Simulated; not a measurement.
# Structural relaxation of ThI4 (P2_1/c) (80 atoms)

Aim: bring ThI4 (P2_1/c) (80 atoms) to a nearby minimum of the energy and see what moves.

Program: an electronic-structure code. Level of theory: Kohn-Sham DFT, PBE, norm-conserving pseudopotentials, plane waves. Results are calculated unless marked as measured.

### 1. Starting point

The cell holds 80 atoms: 16 Th and 64 I. Its edges and angles: a = 15.532 Å, b = 16.136 Å, c = 14.283 Å, α = 90.0°, β = 113.8°, γ = 90.0°. It derives from ThI4 (P2_1/c), repeated 2×2×1. ThI4, space group P2_1/c, structure from the Crystallography Open Database, 2 x 2 x 1 conventional cells; every coordinate displaced by a Gaussian of 0.01 Å.

Before any run, some limits are plain. Sampling is at Γ alone, for a cell whose shortest periodic width is 13 Å. The levels lack spin–orbit coupling, which is large for the heavy elements here.

### 2. Single point at the start

The forces at the start show how far the geometry lies from a minimum of this functional.

The input, input.yaml:

```yaml
crystal:
  lattice:
    - [15.532, 0.0, 0.0]
    - [0.0, 16.136, 0.0]
    - [-5.77152, 0.0, 13.06465]
  atoms:
    - { symbol: Th, position: [0.00411, 0.00776, 0.18354] }
    - { symbol: Th, position: [0.49693, 0.25796, 0.31652] }
    - { symbol: Th, position: [0.49663, 0.4934, 0.81612] }
    - { symbol: Th, position: [0.00393, 0.24257, 0.68446] }
    - { symbol: I, position: [0.12399, 0.45495, 0.05782] }
    - { symbol: I, position: [0.37562, 0.20423, 0.44142] }
    - { symbol: I, position: [0.37585, 0.04519, 0.94092] }
    - { symbol: I, position: [0.12407, 0.2947, 0.55886] }
    - { symbol: I, position: [0.34015, 0.12687, 0.18044] }
    - { symbol: I, position: [0.15729, 0.37675, 0.31922] }
    - { symbol: I, position: [0.1585, 0.37382, 0.82076] }
    - { symbol: I, position: [0.34154, 0.12341, 0.67973] }
    - { symbol: I, position: [0.38543, 0.34666, 0.09759] }
    - { symbol: I, position: [0.1138, 0.09619, 0.40242] }
    - { symbol: I, position: [0.11278, 0.15442, 0.90137] }
    - { symbol: I, position: [0.38712, 0.40405, 0.59821] }
    - { symbol: I, position: [0.07546, 0.1815, 0.15223] }
    - { symbol: I, position: [0.42498, 0.43171, 0.34815] }
    - { symbol: I, position: [0.42525, 0.31904, 0.8477] }
    - { symbol: I, position: [0.07405, 0.06821, 0.65064] }
    - { symbol: Th, position: [0.00387, 0.50763, 0.18353] }
    - { symbol: Th, position: [0.49589, 0.7576, 0.31466] }
    - { symbol: Th, position: [0.49557, 0.99247, 0.8166] }
    - { symbol: Th, position: [0.00288, 0.74186, 0.68347] }
    - { symbol: I, position: [0.12524, 0.95526, 0.05797] }
    - { symbol: I, position: [0.3764, 0.70622, 0.44194] }
    - { symbol: I, position: [0.37558, 0.54498, 0.93971] }
    - { symbol: I, position: [0.12324, 0.79395, 0.55666] }
    - { symbol: I, position: [0.34102, 0.62663, 0.18036] }
    - { symbol: I, position: [0.15888, 0.87683, 0.31878] }
    - { symbol: I, position: [0.15877, 0.87254, 0.81932] }
    - { symbol: I, position: [0.34054, 0.62344, 0.67936] }
    - { symbol: I, position: [0.38584, 0.84603, 0.0989] }
    - { symbol: I, position: [0.1146, 0.59663, 0.40318] }
    - { symbol: I, position: [0.11398, 0.65397, 0.90277] }
    - { symbol: I, position: [0.38627, 0.90519, 0.59692] }
    - { symbol: I, position: [0.0747, 0.68206, 0.15115] }
    - { symbol: I, position: [0.42412, 0.93229, 0.34783] }
    - { symbol: I, position: [0.42424, 0.81855, 0.84815] }
    - { symbol: I, position: [0.07589, 0.56758, 0.65176] }
    - { symbol: Th, position: [0.50451, 0.0073, 0.18421] }
    - { symbol: Th, position: [0.99804, 0.25778, 0.31652] }
    - { symbol: Th, position: [0.99717, 0.49134, 0.81681] }
    - { symbol: Th, position: [0.50328, 0.24287, 0.68374] }
    - { symbol: I, position: [0.62485, 0.45505, 0.05885] }
    - { symbol: I, position: [0.87503, 0.2044, 0.4411] }
    - { symbol: I, position: [0.87536, 0.04537, 0.94086] }
    - { symbol: I, position: [0.62557, 0.29502, 0.55956] }
    - { symbol: I, position: [0.84022, 0.1274, 0.17937] }
    - { symbol: I, position: [0.66061, 0.37561, 0.32084] }
    - { symbol: I, position: [0.65935, 0.37185, 0.8215] }
    - { symbol: I, position: [0.84103, 0.12366, 0.68062] }
    - { symbol: I, position: [0.88496, 0.34634, 0.09625] }
    - { symbol: I, position: [0.61541, 0.09503, 0.40344] }
    - { symbol: I, position: [0.61405, 0.15367, 0.90288] }
    - { symbol: I, position: [0.88576, 0.40476, 0.59749] }
    - { symbol: I, position: [0.57458, 0.18133, 0.15083] }
    - { symbol: I, position: [0.92468, 0.43267, 0.34819] }
    - { symbol: I, position: [0.92576, 0.31831, 0.84807] }
    - { symbol: I, position: [0.57385, 0.06742, 0.65113] }
    - { symbol: Th, position: [0.50296, 0.50719, 0.18322] }
    - { symbol: Th, position: [0.99634, 0.75749, 0.31552] }
    - { symbol: Th, position: [0.99649, 0.9924, 0.81656] }
    - { symbol: Th, position: [0.50301, 0.74371, 0.68307] }
    - { symbol: I, position: [0.62413, 0.95533, 0.05845] }
    - { symbol: I, position: [0.87682, 0.7047, 0.44229] }
    - { symbol: I, position: [0.87528, 0.5456, 0.94139] }
    - { symbol: I, position: [0.62474, 0.79547, 0.55858] }
    - { symbol: I, position: [0.84084, 0.62624, 0.17959] }
    - { symbol: I, position: [0.65937, 0.87696, 0.31971] }
    - { symbol: I, position: [0.65943, 0.87347, 0.8203] }
    - { symbol: I, position: [0.84099, 0.62431, 0.68012] }
    - { symbol: I, position: [0.88593, 0.84527, 0.09704] }
    - { symbol: I, position: [0.61398, 0.59554, 0.40286] }
    - { symbol: I, position: [0.61394, 0.65456, 0.90285] }
    - { symbol: I, position: [0.88588, 0.90405, 0.59758] }
    - { symbol: I, position: [0.57418, 0.68205, 0.15118] }
    - { symbol: I, position: [0.92616, 0.933, 0.35016] }
    - { symbol: I, position: [0.92459, 0.81748, 0.84769] }
    - { symbol: I, position: [0.57568, 0.56677, 0.65162] }
kpoints:
  mp_grid: { grid: [1, 1, 1] }
hamiltonian:
  xc: pbe
  pseudopotentials: { kind: nc, accuracy: standard }
scf:
  occupations: { method: fixed }
output:
  forces: true
```

Run with:

```sh
$ dft run input.yaml --threads 4 --pin off --max-ram 15872MiB --backend cpu --events-out ev --progress --plain --runs-dir out
```

Numbers of over 12 decimals in the logs are rounded to 6 here.

The program printed:

```text
Engine: dft, aarch64-unknown-linux-gnu
Pseudopotentials: kind: nc
Pseudopotential: Th, nc, valence charge 22, recommended cutoff 950 eV (normal), Th.nc.paw
Pseudopotential: I, nc, valence charge 7, recommended cutoff 952.398519 eV (normal), I.nc.paw (PseudoDojo's, or run here from an input of PseudoDojo's; its table is named by hamiltonian.pseudopotentials.accuracy)
[... 5 lines on functional and potentials left out ...]
Crystal: 80 atoms, lattice volume = 3274.319 Å³
Basis set: ecut = 952.398519 eV, 218481 PW (Γ), exchange–correlation on 320×360×288 points (8 copies of the dense FFT grid, shifted against one another)
Bands: 480, of which v1, the nominal top of the filled ones, is band 400 counted from 1 (399 counted from 0)
Symmetry: 1 space group operations
Space group: P1 (ITA 1), of the structure as read, at distance tolerance 1.5e-4 Å
k-points: 1
[... 2 lines on functional and potentials left out ...]
Initial density: superposition of atomic densities (chi_scale 0.1, normalization cell, long waves kept (reshape's long-wave potential 0.05 eV rms))
Initial wavefunctions: pseudopotential atomic-orbital guess
Functional: x = pbe(κ = 0.804, μ = 0.219515), c = pbe(β = 0.066725)
SCF iter   1: F=—  HF=-98504.639751 eV  |F-HF|=—  |Δ(HF+E_count)|=         —  Δρ=3.71e-1  dr2=1.27e4  ethr=3.10e-3  ⟨swp⟩=5.0  Hψ=1877  notcnv=0  defer=60
preconditioner: auto → Resta (q_TF=auto, 2.157 Å⁻¹)  ε∞=15.0  [insulator: Δε(μ)=0.006 eV  Ē_g=3.924 eV  n_scr=556 (ndim 8)  ℏωp=14.7 eV  f_vac=0.043  ε∞_Penn≈15.0]
SCF iter   2: F=—  HF=-98858.615614 eV  |F-HF|=—  |Δ(HF+E_count)|=    3.54e2  Δρ=1.61e-1  dr2=1.50e3  ethr=3.10e-3  ⟨swp⟩=8.0  Hψ=2123  notcnv=0  defer=79
SCF iter   3: F=—  HF=-98472.754879 eV  |F-HF|=—  |Δ(HF+E_count)|=    3.86e2  Δρ=1.04e-1  dr2=7.16e2  ethr=3.10e-3  ⟨swp⟩=7.0  Hψ=1544  notcnv=0  defer=77
SCF iter   4: F=—  HF=-98194.283830 eV  |F-HF|=—  |Δ(HF+E_count)|=    2.78e2  Δρ=3.74e-2  dr2=1.21e2  ethr=3.10e-3  ⟨swp⟩=7.0  Hψ=1308  notcnv=0  defer=75
SCF iter   5: F=—  HF=-98154.978838 eV  |F-HF|=—  |Δ(HF+E_count)|=    3.93e1  Δρ=7.91e-3  dr2=2.82e0  ethr=3.10e-3  ⟨swp⟩=5.0  Hψ=1290  notcnv=0  defer=76
SCF iter   6: F=—  HF=-98170.957863 eV  |F-HF|=—  |Δ(HF+E_count)|=    1.60e1  Δρ=4.22e-2  dr2=1.68e2  ethr=3.52e-4  ⟨swp⟩=7.0  Hψ=1607  notcnv=0  defer=76  recentre
SCF iter   7: F=—  HF=-98154.740285 eV  |F-HF|=—  |Δ(HF+E_count)|=    1.62e1  Δρ=8.32e-3  dr2=2.96e0  ethr=3.52e-4  ⟨swp⟩=5.0  Hψ=1337  notcnv=0  defer=77
SCF iter   8: F=—  HF=-98154.337898 eV  |F-HF|=—  |Δ(HF+E_count)|=   4.02e-1  Δρ=4.05e-3  dr2=1.36e0  ethr=3.52e-4  ⟨swp⟩=3.0  Hψ=546  notcnv=0  defer=77
SCF iter   9: F=—  HF=-98154.148968 eV  |F-HF|=—  |Δ(HF+E_count)|=   1.89e-1  Δρ=1.28e-3  dr2=1.15e-1  ethr=1.70e-4  ⟨swp⟩=4.0  Hψ=628  notcnv=0  defer=77
SCF iter  10: F=—  HF=-98154.149460 eV  |F-HF|=—  |Δ(HF+E_count)|=   4.92e-4  Δρ=7.23e-4  dr2=6.40e-2  ethr=1.44e-5  ⟨swp⟩=6.0  Hψ=1114  notcnv=0  defer=78
SCF iter  11: F=—  HF=-98154.141023 eV  |F-HF|=—  |Δ(HF+E_count)|=   8.44e-3  Δρ=4.11e-4  dr2=2.04e-2  ethr=8.00e-6  ⟨swp⟩=4.0  Hψ=474  notcnv=0  defer=78
SCF iter  12: F=—  HF=-98154.138506 eV  |F-HF|=—  |Δ(HF+E_count)|=   2.52e-3  Δρ=1.33e-4  dr2=7.66e-4  ethr=2.55e-6  ⟨swp⟩=4.0  Hψ=602  notcnv=0  defer=78
SCF iter  13: F=—  HF=-98154.138543 eV  |F-HF|=—  |Δ(HF+E_count)|=   3.74e-5  Δρ=8.45e-5  dr2=2.64e-4  ethr=9.58e-8  ⟨swp⟩=3.0  Hψ=993  notcnv=0  defer=78
SCF iter  14: F=—  HF=-98154.138518 eV  |F-HF|=—  |Δ(HF+E_count)|=   2.52e-5  Δρ=3.54e-5  dr2=1.26e-4  ethr=3.31e-8  ⟨swp⟩=2.0  Hψ=809  notcnv=0  defer=78
SCF iter  15: F=—  HF=-98154.138487 eV  |F-HF|=—  |Δ(HF+E_count)|=   3.08e-5  Δρ=8.18e-6  dr2=6.55e-6  ethr=1.58e-8  ⟨swp⟩=2.0  Hψ=601  notcnv=0  defer=77
SCF iter  16: F=—  HF=-98154.141530 eV  |F-HF|=—  |Δ(HF+E_count)|=   3.04e-3  Δρ=4.21e-6  dr2=1.77e-6  ethr=8.19e-10  ⟨swp⟩=3.0  Hψ=1042  notcnv=0  defer=77
SCF iter  17: F=—  HF=-98154.141530 eV  |F-HF|=—  |Δ(HF+E_count)|=   1.99e-7  Δρ=2.54e-6  dr2=6.50e-7  ethr=2.21e-10  ⟨swp⟩=2.0  Hψ=485  notcnv=0  defer=77
SCF iter  18: F=-98154.141529 eV  HF=-98154.141529 eV  |F-HF|=2.45e-8  |Δ(HF+E_count)|=   1.09e-7  Δρ=5.81e-7  dr2=3.25e-8  ethr=1.25e-11  ⟨swp⟩=5.0  Hψ=2302  notcnv=0
SCF 1 converged in 18 iterations: F = -98154.141529 eV  dr2 = 3.25e-8
SCF converged after 18 iterations
Free energy (F): -98154.141529 eV
Harris-Foulkes:  -98154.141529 eV  (|F-HF|=2.45e-8)
Internal energy: -98154.141529 eV  (E = F + TS)
E sigma→0 (E₀):  -98154.141529 eV
Fermi energy:    5.328236 eV
--- Per-component energies (eV) ---
  E_band       = -14311.083241
  E_kinetic    = 32342.657053
  E_local      = -97262.028656  (includes V_loc(G=0)·N_el)
  E_nonlocal   = -2835.664705
  E_hartree    = 33604.496248
  E_xc         = -14788.068043
  E_vxc        = -13765.064528  (∫ρ·V_xc dr)
  E_ewald      = -49215.533426
  E_smearing   = -0.000000  (= −TS)
  E_closure    = -0.000000  (closes the sum)
  Σ components = -98154.141529   (vs F -98154.141529, Δ=0.00e0)
--- Forces (eV/Å), atoms counted from 1 ---
  atom   1  Th    -0.15330976    -0.05233497    -0.07785877
  atom   2  Th     0.02875645    -0.14103710     0.10648422
  atom   3  Th     0.10905693    -0.04338718     0.05471728
  atom   4  Th    -0.07271062    -0.01693378    -0.24072912
  atom   5  I      0.04155069    -0.01882932     0.08088392
  atom   6  I      0.01895733     0.04598140    -0.01106136
  atom   7  I     -0.09371696     0.00393057     0.04099383
  atom   8  I      0.05736654     0.03332098     0.01850619
  atom   9  I      0.06430599    -0.00912376     0.01007215
  atom  10  I      0.23572520     0.02746327     0.05134035
  atom  11  I      0.18786478    -0.05645414    -0.00630411
  atom  12  I     -0.13743455     0.01563752     0.00403556
  atom  13  I     -0.00713196    -0.10592985    -0.11938529
  atom  14  I      0.04844315    -0.07526568     0.11567101
[...]
atom  79  I     -0.03607016    -0.01892326     0.09940544
  atom  80  I     -0.03402213     0.07101941    -0.01019909
  max |Σ_I F_I| component: 2.26e-5 eV/Å
```

It took 4.7 min on 4 threads of Arm Neoverse V1, shared host; peak memory 11 GiB.

Numbers from this run:

```yaml
free_energy: -98154.1415 eV
free_energy_per_atom: -1226.9268 eV/atom
scf_cycles: 18
r_m_s_force_component: 0.07308 eV/Å
longest_force: 0.3207 eV/Å
fermi_energy: 5.328 eV
```

The r.m.s. force component of 0.073 eV/Å sets the starting point.

Length of the force by element:

| element | coordination | atoms | mean length of the force (eV/Å) | spread | least | most |
| --- | --- | --- | --- | --- | --- | --- |
| I | all | 64 | 0.0935 | 0.0531 | 0.0209 | 0.243 |
| Th | all | 16 | 0.170 | 0.0704 | 0.0671 | 0.321 |

### 3. Relaxation

The atoms are relaxed in the fixed cell, aiming at the force tolerance of the input.

Edit input.yaml of step 2 so:

```diff
@@ -16 +16,4 @@
   forces: true
+relax:
+  f_tol: 0.03
+  max_steps: 60
```

The program printed:

```text
[...]
Crystal: 80 atoms, lattice volume = 3274.319 Å³
Basis set: ecut = 952.398519 eV, 218481 PW (Γ), exchange–correlation on 320×360×288 points (8 copies of the dense FFT grid, shifted against one another)
Bands: 480, of which v1, the nominal top of the filled ones, is band 400 counted from 1 (399 counted from 0)
Symmetry: 1 space group operations
[...]
k-points: 1
[...]
SCF iter   1: F=—  HF=-98504.639741 eV  |F-HF|=—  |Δ(HF+E_count)|=         —  Δρ=3.71e-1  dr2=1.27e4  ethr=3.10e-3  ⟨swp⟩=5.0  Hψ=1877  notcnv=0  defer=60
[...]
SCF iter  15: F=-98154.141529 eV  HF=-98154.141530 eV  |F-HF|=7.52e-7  |Δ(HF+E_count)|=   8.39e-6  Δρ=4.53e-6  dr2=1.51e-6  ethr=2.81e-9  ⟨swp⟩=6.0  Hψ=2009  notcnv=0
SCF 1 converged in 15 iterations: F = -98154.141529 eV  dr2 = 1.51e-6
relax step   1: F+E_penalty+E_count = -98154.14152877 eV  Δ(F+E_penalty+E_count) = +0.000e0 eV  max|allowed force component| = 3.189e-1 eV/Å  Δτ_max = 0.0000 Å  (15 SCF iters, dr2 threshold 2.25e-5 eV, accepted)
[...]
relax step   2: F+E_penalty+E_count = -98154.20010968 eV  Δ(F+E_penalty+E_count) = -5.858e-2 eV  max|allowed force component| = 1.785e-1 eV/Å  Δτ_max = 0.0597 Å  (6 SCF iters, dr2 threshold 6.36e-6 eV, accepted)
[...]
relax step   3: F+E_penalty+E_count = -98154.22940749 eV  Δ(F+E_penalty+E_count) = -2.930e-2 eV  max|allowed force component| = 7.377e-3 eV/Å  Δτ_max = 0.0318 Å  (6 SCF iters, dr2 threshold 1.99e-6 eV, accepted)
[...]
relax step   4: F+E_penalty+E_count = -98154.22940857 eV  Δ(F+E_penalty+E_count) = -1.079e-6 eV  max|allowed force component| = 7.352e-3 eV/Å  Δτ_max = 0.0000 Å  (4 SCF iters, accepted)
SCF converged after 4 iterations
Free energy (F): -98154.229409 eV
[...]
Internal energy: -98154.229409 eV  (E = F + TS)
E sigma→0 (E₀):  -98154.229409 eV
Fermi energy:    5.316444 eV
[...]
--- Forces (eV/Å), atoms counted from 1 ---
  atom   1  Th    -0.00124213     0.00282300    -0.00017549
  atom   2  Th     0.00338510    -0.00123572    -0.00051203
  atom   3  Th    -0.00209952    -0.00144880     0.00257910
  atom   4  Th     0.00079268    -0.00381546    -0.00318003
  atom   5  I      0.00003256     0.00282594    -0.00038482
  atom   6  I      0.00072503    -0.00016280     0.00173992
  atom   7  I      0.00018498    -0.00273787     0.00134944
  atom   8  I     -0.00217817    -0.00312759    -0.00084097
  atom   9  I      0.00115207     0.00123252    -0.00052830
  atom  10  I     -0.00155273    -0.00445283    -0.00088753
  atom  11  I      0.00086232     0.00045332    -0.00223086
  atom  12  I      0.00020414     0.00187056    -0.00011107
  atom  13  I     -0.00055004     0.00273942    -0.00032736
  atom  14  I      0.00301150     0.00093058     0.00244200
[...]
atom  79  I      0.00490798    -0.00114973    -0.00058100
  atom  80  I     -0.00360138     0.00011210    -0.00069873
  max |Σ_I F_I| component: 1.32e-5 eV/Å
--- Relaxed structure (4 steps of the walk, 4 accepted, 0 SCFs on fresh bases) ---
  F+E_penalty+E_count = -98154.22940857 eV   max|allowed force component| = 7.352e-3 eV/Å
  atoms:
    - { symbol: Th, position: [0.00278886, 0.00795291, 0.182940] }
    - { symbol: Th, position: [0.497076, 0.257890, 0.316888] }
    - { symbol: Th, position: [0.497255, 0.492153, 0.816925] }
    - { symbol: Th, position: [0.00289029, 0.242203, 0.682963] }
[...]
- { symbol: I, position: [0.573012, 0.566864, 0.648966] }
```

Run time: 9.2 min. Hardware: 4 threads; peak memory 11 GiB; 36 min of CPU time.

Step by step:

```csv
step,energy less that of the first step (eV),largest force component (eV/Å)
1,0.0000,0.3189
2,-0.0586,0.1785
3,-0.0879,0.0074
4,-0.0879,0.0074
```

The atoms that moved most (Å):

```csv
atom,dx,dy,dz,length
I51,0.021,0.025,-0.044,0.055
I19,0.010,-0.035,0.034,0.050
I39,0.029,-0.028,0.030,0.050
I17,-0.020,0.028,-0.036,0.050
I38,0.031,0.015,0.036,0.050
I79,0.019,-0.010,0.043,0.048
I59,0.006,-0.024,0.039,0.046
I15,0.043,-0.003,0.017,0.046
```

The relaxation changed the energy by -1.10 meV/atom, and atoms moved by 0.031 Å r.m.s., 0.055 Å at most.

### 4. Structure statistics after relaxation

Bonds before and after, by the cutoffs listed below:

| pair | bonds before | bonds after | mean before (Å) | mean after (Å) | spread before (Å) | spread after (Å) |
| --- | --- | --- | --- | --- | --- | --- |
| I-Th | 128 | 128 | 3.201 | 3.207 | 0.058 | 0.055 |

Density 6.00 g/cm³, 40.93 Å³ an atom.

Pair distribution functions g(r), in bins of 0.1 Å:

| r (Å) | total | I-I | I-Th | Th-Th |
| --- | --- | --- | --- | --- |
| 3.05 | 0.00 | 0.00 | 0.00 | 0.00 |
| 3.15 | 5.25 | 0.00 | 16.40 | 0.00 |
| 3.25 | 4.93 | 0.00 | 15.40 | 0.00 |
| 3.35 | 0.00 | 0.00 | 0.00 | 0.00 |
| 3.45 | 0.00 | 0.00 | 0.00 | 0.00 |
| 3.55 | 0.00 | 0.00 | 0.00 | 0.00 |
| 3.65 | 0.96 | 1.51 | 0.00 | 0.00 |
| 3.75 | 1.84 | 2.88 | 0.00 | 0.00 |
| 3.85 | 3.94 | 6.15 | 0.00 | 0.00 |
| 3.95 | 2.52 | 3.93 | 0.00 | 0.00 |
| 4.05 | 1.57 | 2.45 | 0.00 | 0.00 |
| 4.15 | 2.28 | 3.56 | 0.00 | 0.00 |
| 4.25 | 0.73 | 1.14 | 0.00 | 0.00 |
| 4.35 | 0.68 | 1.06 | 0.00 | 0.00 |
| 4.45 | 0.98 | 0.51 | 0.00 | 16.30 |
| 4.55 | 0.00 | 0.00 | 0.00 | 0.00 |
| 4.65 | 0.00 | 0.00 | 0.00 | 0.00 |
| 4.75 | 0.58 | 0.91 | 0.00 | 0.00 |
| 4.85 | 1.11 | 1.73 | 0.00 | 0.00 |
| 4.95 | 0.00 | 0.00 | 0.00 | 0.00 |
| 5.05 | 0.52 | 0.81 | 0.00 | 0.00 |
| 5.15 | 0.24 | 0.00 | 0.00 | 6.08 |
| 5.25 | 0.00 | 0.00 | 0.00 | 0.00 |
| 5.35 | 0.91 | 0.72 | 1.41 | 0.00 |
| 5.45 | 1.75 | 1.37 | 2.74 | 0.00 |
| 5.55 | 1.24 | 0.61 | 2.64 | 0.00 |
| 5.65 | 0.35 | 0.55 | 0.00 | 0.00 |
| 5.75 | 0.47 | 0.12 | 1.24 | 0.00 |
| 5.85 | 1.15 | 1.19 | 1.20 | 0.00 |
| 5.95 | 0.74 | 1.15 | 0.00 | 0.00 |
| 6.05 | 1.78 | 2.22 | 1.12 | 0.00 |
| 6.15 | 2.24 | 1.89 | 3.22 | 0.00 |
| 6.25 | 0.92 | 1.44 | 0.00 | 0.00 |
| 6.35 | 0.89 | 0.38 | 2.02 | 0.00 |
| 6.45 | 0.63 | 0.49 | 0.99 | 0.00 |
| 6.55 | 0.31 | 0.48 | 0.00 | 0.00 |
| 6.65 | 1.48 | 0.92 | 2.77 | 0.00 |
| 6.75 | 1.14 | 0.89 | 1.79 | 0.00 |
| 6.85 | 0.83 | 0.43 | 1.74 | 0.00 |
| 6.95 | 0.81 | 0.84 | 0.85 | 0.00 |
| 7.05 | 0.87 | 0.13 | 2.45 | 0.00 |
| 7.15 | 1.07 | 1.28 | 0.79 | 0.00 |
| 7.25 | 0.99 | 1.17 | 0.77 | 0.00 |
| 7.35 | 1.08 | 1.31 | 0.76 | 0.00 |

Bonds by pair of elements; cutoffs follow the first minimum of g(r), held within bounds set by covalent radii, and pairs that aren't listed don't count as bonded:

```csv
pair A-B,cutoff (Å),bonds,mean length (Å),spread (Å),shortest (Å),B about A,A about B
I-Th,4.04,128,3.21,0.055,3.14,2,8
```

How many atoms have how many bonded neighbours:

| element | mean | 2 | 8 |
| --- | --- | --- | --- |
| I | 2 | 64 | 0 |
| Th | 8 | 0 | 16 |

Bond angles, per cent of each kind in bins of 5°:

```
angle (°)  I-Th-I  Th-I-Th
    65–70     3.6      0.0
    70–75    28.6      0.0
    75–80    10.7      0.0
    80–85    10.7      0.0
    85–90     3.6     75.0
    90–95     0.0      0.0
   95–100     3.6      0.0
  100–105     0.0      0.0
  105–110     0.0     25.0
  110–115     0.0      0.0
  115–120     7.1      0.0
  120–125     0.0      0.0
  125–130     3.6      0.0
  130–135     3.6      0.0
  135–140     7.1      0.0
  140–145    14.3      0.0
  145–150     0.0      0.0
  150–155     3.6      0.0
```

Bond angles (no mean is given where the spread exceeds 20°):

| angle | count | mean (°) | spread (°) |
| --- | --- | --- | --- |
| I-Th-I | 448 | - | - |
| Th-I-Th | 64 | 93.5 | 7.9 |

For some of the pairs, g(r) has its first main peak near 3.86 Å (I-I), 3.20 Å (I-Th) and 4.48 Å (Th-Th). With the cutoffs above, all I atoms have 2 and all Th atoms have 8 bonded neighbours.

(Continued in part 2 of 2.)

[Logs are printed without paths, hosts, clocks, repeated set-up lines and the standing remarks that a program may print on its own settings, such as how far it seeks lower states.]

[Hosts, paths, dates, database ids (printed as entryN), source tags and the programs' standing remarks are cut or masked in the printed files.]
